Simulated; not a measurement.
# N: band edges against volume, part 4 of 5

How does the volume move the gap of N? The cell was relaxed beforehand at this level; its volume lies 30.6 % under that of the starting entry.

DFT LDA, scalar-relativistic, plane waves, PAW.

So far, gap (eV): step 5 (curvature at the band edges, V/V0 1.06) 6.49; step 8 (V/V0 1.03) 6.46.

**10. Band mesh and path, V/V0 0.97**

input.yaml

```yaml
crystal:
  lattice:
    - [3.4567787652, -2.395e-07, 0.0]
    - [-1.7283891752, 2.9936583456, 0.0]
    - [0.0, 0.0, 6.8560480412]
  atoms:
    - { symbol: "N", position: [0.3333333333, 0.6666666667, 0.3297863989] }
    - { symbol: "N", position: [0.3333333333, 0.6666666667, 0.1702136011] }
    - { symbol: "N", position: [0.6666666667, 0.3333333333, 0.8297863989] }
    - { symbol: "N", position: [0.6666666667, 0.3333333333, 0.6702136011] }
kpoints:
  mp_grid: { grid: [9, 9, 4] }
  band_path:
    path:
      - [[0.0, 0.0, 0.0], [0.5, 0.0, 0.0], [0.33333333, 0.33333333, 0.0], [0.0, 0.0, 0.0], [0.0, 0.0, 0.5], [0.5, 0.0, 0.5], [0.33333333, 0.33333333, 0.5], [0.0, 0.0, 0.5]]
      - [[0.5, 0.0, 0.5], [0.5, 0.0, 0.0]]
      - [[0.33333333, 0.33333333, 0.5], [0.33333333, 0.33333333, 0.0]]
    npoints: 8
hamiltonian:
  xc: lda
scf:
  occupations: { method: gaussian, width: 0.01 }
  n_extra_bands: 10
output:
  eigenvalues: true
  boltztrap: { nscf_kmesh: [18, 18, 6] }
checkpoint:
  read: start.run
  write: ck
  compress: false
  write_wavefunctions: false
  write_every: 100000
```

Started as:

```console
dft run input.yaml --threads 4 --pin off --max-ram 8192MiB --backend cpu --events-out ev --progress --plain --runs-dir out
```

Numbers of over 12 decimals in the logs are rounded to 6 here.

The program printed:

```text
[...]
Crystal: 4 atoms, lattice volume = 70.949 Å³
Basis set: ecut = 420 eV, 1361 PW (Γ)
Bands: 20, of which v1, the nominal top of the filled ones, is band 10 counted from 1 (9 counted from 0)
Symmetry: 24 space group operations
[...]
k-points: 36 of 324
[...]
--- Band table (eV; the first three rows and the last of 36) ---
  k-point 0: bands = [... 6 lower, -5.9133, -5.7953, -5.7953, -4.0943, 3.8696, 3.8696, 4.3729, 4.3729, ... 6 higher]
  k-point 1: bands = [... 6 lower, -5.8132, -5.8132, -5.6588, -4.3126, 3.9397, 3.9397, 4.2958, 4.2958, ... 6 higher]
  k-point 2: bands = [... 6 lower, -5.8551, -5.8551, -4.8969, -4.8969, 4.1138, 4.1138, 4.1138, 4.1138, ... 6 higher]
  k-point 35: bands = [... 6 lower, -6.4558, -6.4558, -4.6692, -4.6692, 3.0575, 3.0575, 3.2921, 3.2921, ... 6 higher]
[key lines of the parts left out:]
SCF converged after 2 iterations
Free energy (F): -1494.502668 eV
Fermi energy:    -0.916315 eV
```

It took 2.1 s on 4 threads of Arm Neoverse V2, shared host; peak memory 0.39 GiB.

**11. Effective masses, V/V0 0.97**

input.yaml, the sections that differ from step 10:

```yaml
kpoints:
  mp_grid: { grid: [9, 9, 4] }
output:
  eigenvalues: true
  eigenstates:
    kpoints:
      - [0.0, -0.5, 0.0]
      - [0.004401307, -0.502200653, 0.0]
      - [0.0, -0.496188356, 0.0]
      - [0.0, -0.5, 0.008729391]
      - [0.003112194, -0.498860858, 0.0]
      - [0.003112195, -0.504251336, 0.0]
      - [0.003112194, -0.501556097, 0.006172612]
      - [0.003112194, -0.501556097, -0.006172612]
      [... 204 more points cut here ...]
# crystal, hamiltonian, scf, checkpoint: as in step 10
```

The program printed:

```text
[...]
Crystal: 4 atoms, lattice volume = 70.949 Å³
Basis set: ecut = 420 eV, 1361 PW (Γ)
Bands: 20, of which v1, the nominal top of the filled ones, is band 10 counted from 1 (9 counted from 0)
Symmetry: 24 space group operations
[...]
k-points: 36 of 324
[...]
--- Band table (eV; the first three rows and the last of 36) ---
  k-point 0: bands = [... 6 lower, -5.9133, -5.7953, -5.7953, -4.0943, 3.8696, 3.8696, 4.3729, 4.3729, ... 6 higher]
  k-point 1: bands = [... 6 lower, -5.8132, -5.8132, -5.6588, -4.3126, 3.9397, 3.9397, 4.2958, 4.2958, ... 6 higher]
  k-point 2: bands = [... 6 lower, -5.8551, -5.8551, -4.8969, -4.8969, 4.1138, 4.1138, 4.1138, 4.1138, ... 6 higher]
  k-point 35: bands = [... 6 lower, -6.4558, -6.4558, -4.6692, -4.6692, 3.0575, 3.0575, 3.2921, 3.2921, ... 6 higher]
[key lines of the parts left out:]
SCF converged after 2 iterations
Free energy (F): -1494.502668 eV
Fermi energy:    -0.916315 eV
```

It took 2.1 s on 4 threads; peak memory 0.43 GiB.

Principal masses from central differences at 0.008 and 0.03 1/Å; none where several bands meet, where no mass tensor could be fitted or where the gap at the point is too small for a parabola; further search points (duplicates, points on the flank of a listed extremum, points without a mass tensor) are left out. Band extrema:

| band | point | k1 | k2 | k3 | valleys in the zone | degeneracy | E - E_VBM (eV) | direct gap there (eV) | m1 (m_e) | m2 (m_e) | m3 (m_e) | DOS mass of one valley (m_e) | conductivity mass (m_e) | non-parabolicity (1/eV) |
| --- | --- | --- | --- | --- | --- | --- | --- | --- | --- | --- | --- | --- | --- | --- |
| conduction | M | 0 | -0.5 | 0 | 3 | 1 | 6.326 | 6.526 | 1.08 | 1.09 | 6.01 | 1.92 | 1.49 | - |
| conduction | K | 0.3333 | 0.3333 | 0 | 2 | 1 | 6.37 | 6.815 | 0.904 | 6.57 | 6.63 | 3.4 | 2.13 | - |
| valence | Γ-M 0.23 | 0 | 0.1155 | 0 | 6 | 1 | 0 | 7.764 | - | - | - | - | - | - |

At V/V0 = 0.97 the gap is 6.33 eV, from Γ–M at 0.23 to M, against 6.46 eV (Γ to M) at 1.03.

**12. Another volume, V/V0 0.94**

The next volume of the series.

The cell differs from the one that the last finished run ended in (a 3.457 → 3.437 Å, b 3.457 → 3.437 Å, c 6.856 → 6.720 Å).

input.yaml

```yaml
crystal:
  lattice:
    - [3.4373012154, -2.381e-07, 0.0]
    - [-1.7186504015, 2.9767902921, 0.0]
    - [0.0, 0.0, 6.7195154847]
  atoms:
    - { symbol: "N", position: [0.3333333333, 0.6666666667, 0.3297478716] }
    - { symbol: "N", position: [0.3333333333, 0.6666666667, 0.1702521284] }
    - { symbol: "N", position: [0.6666666667, 0.3333333333, 0.8297478716] }
    - { symbol: "N", position: [0.6666666667, 0.3333333333, 0.6702521284] }
kpoints:
  mp_grid: { grid: [9, 9, 4] }
hamiltonian:
  xc: lda
scf:
  occupations: { method: gaussian, width: 0.02 }
output:
  forces: true
  stress: true
  eigenvalues: true
  write_density: true
  write_potential: true
  elf: true
  volumetric_format: npy
relax:
  adjacent_minimum: "off"
  f_tol: 0.001
  max_steps: 60
  cell: { stress_tol: 0.02, fix: [volume] }
```

The program printed:

```text
[...]
Crystal: 4 atoms, lattice volume = 68.755 Å³
Basis set: ecut = 420 eV, 1331 PW (Γ)
Bands: 14, of which v1, the nominal top of the filled ones, is band 10 counted from 1 (9 counted from 0)
Symmetry: 24 space group operations
[...]
k-points: 36 of 324
[...]
--- Relaxed structure (6 steps of the walk, 6 accepted, 2 SCFs on fresh bases) ---
[...]
cell:  # Å, volume = 68.7549 Å³
    - [3.412987, -2.3641539701120664e-7, 0.0]
    - [-1.706493, 2.955734, 0.0]
    - [0.0, 0.0, 6.815596]
  atoms:
    - { symbol: N, position: [0.333333, 0.666667, 0.330256] }
    - { symbol: N, position: [0.333333, 0.666667, 0.169744] }
    - { symbol: N, position: [0.666667, 0.333333, 0.830256] }
    - { symbol: N, position: [0.666667, 0.333333, 0.669744] }
[key lines of the parts left out:]
SCF converged after 4 iterations
Free energy (F): -1494.499660 eV
Fermi energy:    -0.741169 eV
P = ⅓ Tr σ = 0.3454 GPa (3.454 kbar)
```

The job ended after 3.1 s (4 threads; peak memory 0.4 GiB; 11 s of CPU time).

Step by step:

| step | energy less that of the first step (eV) | largest force component (eV/Å) | pressure (GPa) | volume (Å³) |
| --- | --- | --- | --- | --- |
| 1 | 0.0000 | 3.5171 | 6.22 | 68.75 |
| 2 | -0.0754 | 0.4557 | -0.41 | 68.75 |
| 3 | -0.0770 | 0.0401 | 0.28 | 68.75 |
| 4 | -0.0771 | 0.0144 | 0.37 | 68.75 |
| 5 | -0.0772 | 0.0002 | 0.33 | 68.75 |
| 6* | -0.0768 | 0.0039 | 0.35 | 68.75 |
| 7 | -0.0769 | 0.0001 | 0.34 | 68.75 |
| 8* | -0.0768 | 0.0004 | 0.35 | 68.75 |

Relaxation steps marked * repeat the geometry before them on a plane-wave basis chosen anew for their cell, so energy and pressure can jump there.

The run keeps the 24 symmetry operations that it works with, so distortions that break them were not tested.

| conventional cell, symmetrised | before | after | change |
| --- | --- | --- | --- |
| a (Å) | 3.437 | 3.413 | -0.7 % |
| b (Å) | 3.437 | 3.413 | -0.7 % |
| c (Å) | 6.720 | 6.816 | +1.4 % |
| volume (Å³/atom) | 17.19 | 17.19 | -0.0 % |

The relaxed structure:

```
N
1.0
     3.41299    0.00000    0.00000
    -1.70649    2.95573    0.00000
     0.00000    0.00000    6.81560
N
4
Direct
  0.33333 0.66667 0.33026
  0.33333 0.66667 0.16974
  0.66667 0.33333 0.83026
  0.66667 0.33333 0.66974
```

The relaxation ends with a largest force component of 4.3e-4 eV/Å.

**13. Bands over the whole zone, V/V0 0.94**

input.yaml

```yaml
crystal:
  lattice:
    - [3.412987018, -2.364e-07, 0.0]
    - [-1.7064933042, 2.9557335785, 0.0]
    - [0.0, 0.0, 6.8155964751]
  atoms:
    - { symbol: "N", position: [0.3333333333, 0.6666666667, 0.3302556417] }
    - { symbol: "N", position: [0.3333333333, 0.6666666667, 0.1697443583] }
    - { symbol: "N", position: [0.6666666667, 0.3333333333, 0.8302556417] }
    - { symbol: "N", position: [0.6666666667, 0.3333333333, 0.6697443583] }
kpoints:
  mp_grid: { grid: [9, 9, 4] }
  band_path:
    path:
      - [[0.0, 0.0, 0.0], [0.5, 0.0, 0.0], [0.33333333, 0.33333333, 0.0], [0.0, 0.0, 0.0], [0.0, 0.0, 0.5], [0.5, 0.0, 0.5], [0.33333333, 0.33333333, 0.5], [0.0, 0.0, 0.5]]
      - [[0.5, 0.0, 0.5], [0.5, 0.0, 0.0]]
      - [[0.33333333, 0.33333333, 0.5], [0.33333333, 0.33333333, 0.0]]
    npoints: 8
hamiltonian:
  xc: lda
scf:
  occupations: { method: gaussian, width: 0.01 }
  n_extra_bands: 10
output:
  eigenvalues: true
  boltztrap: { nscf_kmesh: [18, 18, 6] }
checkpoint:
  read: start.run
  write: ck
  compress: false
  write_wavefunctions: false
  write_every: 100000
```

The program printed:

```text
[...]
Crystal: 4 atoms, lattice volume = 68.755 Å³
Basis set: ecut = 420 eV, 1355 PW (Γ)
Bands: 20, of which v1, the nominal top of the filled ones, is band 10 counted from 1 (9 counted from 0)
Symmetry: 24 space group operations
[...]
k-points: 36 of 324
[...]
--- Band table (eV; the first three rows and the last of 36) ---
  k-point 0: bands = [... 6 lower, -5.6973, -5.5744, -5.5744, -3.8772, 4.0875, 4.0875, 4.6031, 4.6031, ... 6 higher]
  k-point 1: bands = [... 6 lower, -5.5927, -5.5927, -5.5049, -4.1029, 4.1607, 4.1607, 4.5242, 4.5242, ... 6 higher]
  k-point 2: bands = [... 6 lower, -5.6365, -5.6365, -4.7074, -4.7074, 4.3386, 4.3386, 4.3386, 4.3386, ... 6 higher]
  k-point 35: bands = [... 6 lower, -6.2819, -6.2819, -4.4797, -4.4797, 3.2198, 3.2198, 3.4698, 3.4698, ... 6 higher]
[key lines of the parts left out:]
SCF converged after 2 iterations
Free energy (F): -1494.499660 eV
Fermi energy:    -0.741172 eV
```

Wall time 1.7 s (4 threads); peak memory 0.39 GiB.

**14. Effective masses, V/V0 0.94**

input.yaml, the sections that differ from step 13:

```yaml
kpoints:
  mp_grid: { grid: [9, 9, 4] }
output:
  eigenvalues: true
  eigenstates:
    kpoints:
      - [0.0, -0.5, 0.0]
      - [0.00434555, -0.502172775, 0.0]
      - [0.0, -0.496236643, 0.0]
      - [0.0, -0.5, 0.008677887]
      - [0.003072768, -0.498875289, 0.0]
      - [0.003072768, -0.504197479, 0.0]
      - [0.003072768, -0.501536384, 0.006136193]
      - [0.003072768, -0.501536384, -0.006136193]
      [... 151 more points cut here ...]
# crystal, hamiltonian, scf, checkpoint: as in step 13
```

The program printed:

```text
[...]
Crystal: 4 atoms, lattice volume = 68.755 Å³
Basis set: ecut = 420 eV, 1355 PW (Γ)
Bands: 20, of which v1, the nominal top of the filled ones, is band 10 counted from 1 (9 counted from 0)
Symmetry: 24 space group operations
[...]
k-points: 36 of 324
[...]
--- Band table (eV; the first three rows and the last of 36) ---
  k-point 0: bands = [... 6 lower, -5.6973, -5.5744, -5.5744, -3.8772, 4.0875, 4.0875, 4.6031, 4.6031, ... 6 higher]
  k-point 1: bands = [... 6 lower, -5.5927, -5.5927, -5.5049, -4.1029, 4.1607, 4.1607, 4.5242, 4.5242, ... 6 higher]
  k-point 2: bands = [... 6 lower, -5.6365, -5.6365, -4.7074, -4.7074, 4.3386, 4.3386, 4.3386, 4.3386, ... 6 higher]
  k-point 35: bands = [... 6 lower, -6.2819, -6.2819, -4.4797, -4.4797, 3.2198, 3.2198, 3.4698, 3.4698, ... 6 higher]
[key lines of the parts left out:]
SCF converged after 2 iterations
Free energy (F): -1494.499660 eV
Fermi energy:    -0.741172 eV
```

Run time: 1.5 s. Hardware: 4 threads; peak memory 0.4 GiB.

At V/V0 = 0.94 the gap is 6.24 eV, from Γ–M at 0.25 to M, against 6.33 eV (Γ–M at 0.23 to M) at 0.97.

**15. Another volume, V/V0 0.9**

The next volume of the series.

The cell differs from the one that the last finished run ended in (a 3.413 → 3.388 Å, b 3.413 → 3.388 Å, c 6.816 → 6.623 Å).

input.yaml

```yaml
crystal:
  lattice:
    - [3.3878367666, -2.347e-07, 0.0]
    - [-1.6939181801, 2.9339528211, 0.0]
    - [0.0, 0.0, 6.6228183643]
  atoms:
    - { symbol: "N", position: [0.3333333333, 0.6666666667, 0.3297478716] }
    - { symbol: "N", position: [0.3333333333, 0.6666666667, 0.1702521284] }
    - { symbol: "N", position: [0.6666666667, 0.3333333333, 0.8297478716] }
    - { symbol: "N", position: [0.6666666667, 0.3333333333, 0.6702521284] }
kpoints:
  mp_grid: { grid: [9, 9, 4] }
hamiltonian:
  xc: lda
scf:
  occupations: { method: gaussian, width: 0.02 }
output:
  forces: true
  stress: true
  eigenvalues: true
  write_density: true
  write_potential: true
  elf: true
  volumetric_format: npy
relax:
  adjacent_minimum: "off"
  f_tol: 0.001
  max_steps: 60
  cell: { stress_tol: 0.02, fix: [volume] }
```

The program printed:

```text
[...]
Crystal: 4 atoms, lattice volume = 65.829 Å³
Basis set: ecut = 420 eV, 1295 PW (Γ)
Bands: 14, of which v1, the nominal top of the filled ones, is band 10 counted from 1 (9 counted from 0)
Symmetry: 24 space group operations
[...]
k-points: 36 of 324
[...]
--- Relaxed structure (9 steps of the walk, 9 accepted, 3 SCFs on fresh bases) ---
[...]
cell:  # Å, volume = 65.8292 Å³
    - [3.348178, -2.319204844288886e-7, 0.0]
    - [-1.674089, 2.899607, 0.0]
    - [0.0, 0.0, 6.780642]
  atoms:
    - { symbol: N, position: [0.333333, 0.666667, 0.330662] }
    - { symbol: N, position: [0.333333, 0.666667, 0.169338] }
    - { symbol: N, position: [0.666667, 0.333333, 0.830662] }
    - { symbol: N, position: [0.666667, 0.333333, 0.669338] }
[key lines of the parts left out:]
SCF converged after 4 iterations
Free energy (F): -1494.490578 eV
Fermi energy:    -0.497343 eV
P = ⅓ Tr σ = 0.6921 GPa (6.921 kbar)
```

Elapsed: 4.5 s, on 4 threads; peak memory 0.4 GiB.

The relaxation ends with a largest force component of 9.9e-4 eV/Å.

**16. Bands over the whole zone, V/V0 0.9**

input.yaml

```yaml
crystal:
  lattice:
    - [3.3481777164, -2.319e-07, 0.0]
    - [-1.6740886574, 2.8996070748, 0.0]
    - [0.0, 0.0, 6.7806416796]
  atoms:
    - { symbol: "N", position: [0.3333333333, 0.6666666667, 0.3306619897] }
    - { symbol: "N", position: [0.3333333333, 0.6666666667, 0.1693380103] }
    - { symbol: "N", position: [0.6666666667, 0.3333333333, 0.8306619897] }
    - { symbol: "N", position: [0.6666666667, 0.3333333333, 0.6693380103] }
kpoints:
  mp_grid: { grid: [9, 9, 4] }
  band_path:
    path:
      - [[0.0, 0.0, 0.0], [0.5, 0.0, 0.0], [0.33333333, 0.33333333, 0.0], [0.0, 0.0, 0.0], [0.0, 0.0, 0.5], [0.5, 0.0, 0.5], [0.33333333, 0.33333333, 0.5], [0.0, 0.0, 0.5]]
      - [[0.5, 0.0, 0.5], [0.5, 0.0, 0.0]]
      - [[0.33333333, 0.33333333, 0.5], [0.33333333, 0.33333333, 0.0]]
    npoints: 8
hamiltonian:
  xc: lda
scf:
  occupations: { method: gaussian, width: 0.01 }
  n_extra_bands: 10
output:
  eigenvalues: true
  boltztrap: { nscf_kmesh: [18, 18, 6] }
checkpoint:
  read: start.run
  write: ck
  compress: false
  write_wavefunctions: false
  write_every: 100000
```

The program printed:

```text
[...]
Crystal: 4 atoms, lattice volume = 65.829 Å³
Basis set: ecut = 420 eV, 1283 PW (Γ)
Bands: 20, of which v1, the nominal top of the filled ones, is band 10 counted from 1 (9 counted from 0)
Symmetry: 24 space group operations
[...]
k-points: 36 of 324
[...]
--- Band table (eV; the first three rows and the last of 36) ---
  k-point 0: bands = [... 6 lower, -5.3791, -5.2515, -5.2515, -3.5801, 4.4165, 4.4165, 4.9372, 4.9372, ... 6 higher]
  k-point 1: bands = [... 6 lower, -5.2845, -5.2708, -5.2708, -3.8154, 4.4890, 4.4890, 4.8567, 4.8567, ... 6 higher]
  k-point 2: bands = [... 6 lower, -5.3162, -5.3162, -4.4441, -4.4441, 4.6693, 4.6693, 4.6693, 4.6693, ... 6 higher]
  k-point 35: bands = [... 6 lower, -6.0384, -6.0384, -4.2034, -4.2034, 3.4498, 3.4498, 3.7172, 3.7172, ... 6 higher]
[key lines of the parts left out:]
SCF converged after 2 iterations
Free energy (F): -1494.490578 eV
Fermi energy:    -0.497344 eV
```

Run time: 1.7 s. Hardware: 4 threads; peak memory 0.39 GiB.

Electronic bands along the path, in eV, zero at the Fermi level of the run; v1 is the highest filled band, c1 the lowest empty one:

| point | v4 | v3 | v2 | v1 | c1 | c2 | c3 | c4 |
| --- | --- | --- | --- | --- | --- | --- | --- | --- |
| Γ | -4.88 | -4.75 | -4.75 | -3.08 | 4.91 | 4.91 | 5.43 | 5.43 |
| halfway | -5.05 | -4.85 | -4.38 | -3.09 | 3.96 | 4.59 | 4.68 | 5.45 |
| M | -5.20 | -4.95 | -4.00 | -3.27 | 3.04 | 4.15 | 4.33 | 5.42 |
| halfway | -5.41 | -5.21 | -3.82 | -3.34 | 3.10 | 4.16 | 4.19 | 5.20 |
| K | -5.78 | -5.50 | -3.54 | -3.54 | 3.11 | 4.12 | 4.12 | 4.98 |
| halfway | -5.14 | -4.98 | -4.26 | -3.12 | 3.91 | 4.13 | 4.83 | 5.33 |
| Γ | -4.88 | -4.75 | -4.75 | -3.08 | 4.91 | 4.91 | 5.43 | 5.43 |
| halfway | -4.79 | -4.77 | -4.77 | -3.32 | 4.99 | 4.99 | 5.35 | 5.35 |
| A | -4.82 | -4.82 | -3.95 | -3.95 | 5.17 | 5.17 | 5.17 | 5.17 |
| halfway | -4.95 | -4.95 | -3.76 | -3.76 | 4.36 | 4.36 | 5.01 | 5.01 |
| L | -5.08 | -5.08 | -3.75 | -3.75 | 3.65 | 3.65 | 4.86 | 4.86 |
| halfway | -5.28 | -5.28 | -3.72 | -3.72 | 3.75 | 3.75 | 4.58 | 4.58 |
| H | -5.54 | -5.54 | -3.71 | -3.71 | 3.95 | 3.95 | 4.21 | 4.21 |
| halfway | -5.05 | -5.05 | -3.74 | -3.74 | 4.25 | 4.25 | 4.88 | 4.88 |
| A | -4.82 | -4.82 | -3.95 | -3.95 | 5.17 | 5.17 | 5.17 | 5.17 |
| jump to L | -5.08 | -5.08 | -3.75 | -3.75 | 3.65 | 3.65 | 4.86 | 4.86 |
| halfway | -5.17 | -4.99 | -3.96 | -3.42 | 3.23 | 4.01 | 4.48 | 5.25 |
| M | -5.20 | -4.95 | -4.00 | -3.27 | 3.04 | 4.15 | 4.33 | 5.42 |
| jump to H | -5.54 | -5.54 | -3.71 | -3.71 | 3.95 | 3.95 | 4.21 | 4.21 |
| halfway | -5.66 | -5.56 | -3.62 | -3.62 | 3.34 | 4.17 | 4.17 | 4.64 |
| K | -5.78 | -5.50 | -3.54 | -3.54 | 3.11 | 4.12 | 4.12 | 4.98 |

On this path the gap is indirect, 6.11 eV, with the valence top between K and Γ and the conduction bottom at M. The least direct gap is 6.31 eV.

**17. Effective masses, V/V0 0.9**

input.yaml, the sections that differ from step 16:

```yaml
kpoints:
  mp_grid: { grid: [9, 9, 4] }
output:
  eigenvalues: true
  eigenstates:
    kpoints:
      - [0.0, -0.5, 0.0]
      - [0.004263032, -0.502131516, 0.0]
      - [0.0, -0.496308106, 0.0]
      - [0.0, -0.5, 0.008633381]
      - [0.003014419, -0.498896646, 0.0]
      - [0.003014419, -0.504117773, 0.0]
      - [0.003014419, -0.501507209, 0.006104722]
      - [0.003014419, -0.501507209, -0.006104722]
      [... 151 more points cut here ...]
# crystal, hamiltonian, scf, checkpoint: as in step 16
```

The program printed:

```text
[...]
Crystal: 4 atoms, lattice volume = 65.829 Å³
Basis set: ecut = 420 eV, 1283 PW (Γ)
Bands: 20, of which v1, the nominal top of the filled ones, is band 10 counted from 1 (9 counted from 0)
Symmetry: 24 space group operations
[...]
k-points: 36 of 324
[...]
--- Band table (eV; the first three rows and the last of 36) ---
  k-point 0: bands = [... 6 lower, -5.3791, -5.2515, -5.2515, -3.5801, 4.4165, 4.4165, 4.9372, 4.9372, ... 6 higher]
  k-point 1: bands = [... 6 lower, -5.2845, -5.2708, -5.2708, -3.8154, 4.4890, 4.4890, 4.8567, 4.8567, ... 6 higher]
  k-point 2: bands = [... 6 lower, -5.3162, -5.3162, -4.4441, -4.4441, 4.6693, 4.6693, 4.6693, 4.6693, ... 6 higher]
  k-point 35: bands = [... 6 lower, -6.0384, -6.0384, -4.2034, -4.2034, 3.4498, 3.4498, 3.7172, 3.7172, ... 6 higher]
[key lines of the parts left out:]
SCF converged after 2 iterations
Free energy (F): -1494.490578 eV
Fermi energy:    -0.497344 eV
```

Wall time 1.6 s (4 threads); peak memory 0.4 GiB.

Principal masses from central differences at 0.008 and 0.03 1/Å; none where several bands meet, where no mass tensor could be fitted or where the gap at the point is too small for a parabola. Band extrema:

| band | point | k1 | k2 | k3 | valleys in the zone | degeneracy | E - E_VBM (eV) | direct gap there (eV) | m1 (m_e) | m2 (m_e) | m3 (m_e) | DOS mass of one valley (m_e) | conductivity mass (m_e) | non-parabolicity (1/eV) |
| --- | --- | --- | --- | --- | --- | --- | --- | --- | --- | --- | --- | --- | --- | --- |
| conduction | M | 0 | -0.5 | 0 | 3 | 1 | 6.112 | 6.315 | 1.08 | 1.09 | 6.71 | 1.99 | 1.5 | - |
| conduction | K | 0.3333 | 0.3333 | 0 | 2 | 1 | 6.178 | 6.652 | 0.843 | 4.81 | 4.84 | 2.7 | 1.87 | - |
| valence | (0.06,0.11,0) | 0.062 | 0.1091 | 0 | 12 | 1 | 0 | 7.641 | - | - | - | - | - | - |

At V/V0 = 0.9 the gap is 6.11 eV, from k = (0.06, 0.11, 0) to M, against 6.24 eV (Γ–M at 0.25 to M) at 0.94.

[end of part 4 of 5]

[Launcher and loader lines and one remark on files are left out of these logs.]

[Logs are printed without paths, hosts, clocks, repeated set-up lines and the standing remarks that a program may print on its own settings, such as how far it seeks lower states.]

[Hosts, paths, dates, database ids (printed as entryN), source tags and the programs' standing remarks are cut or masked in the printed files.]
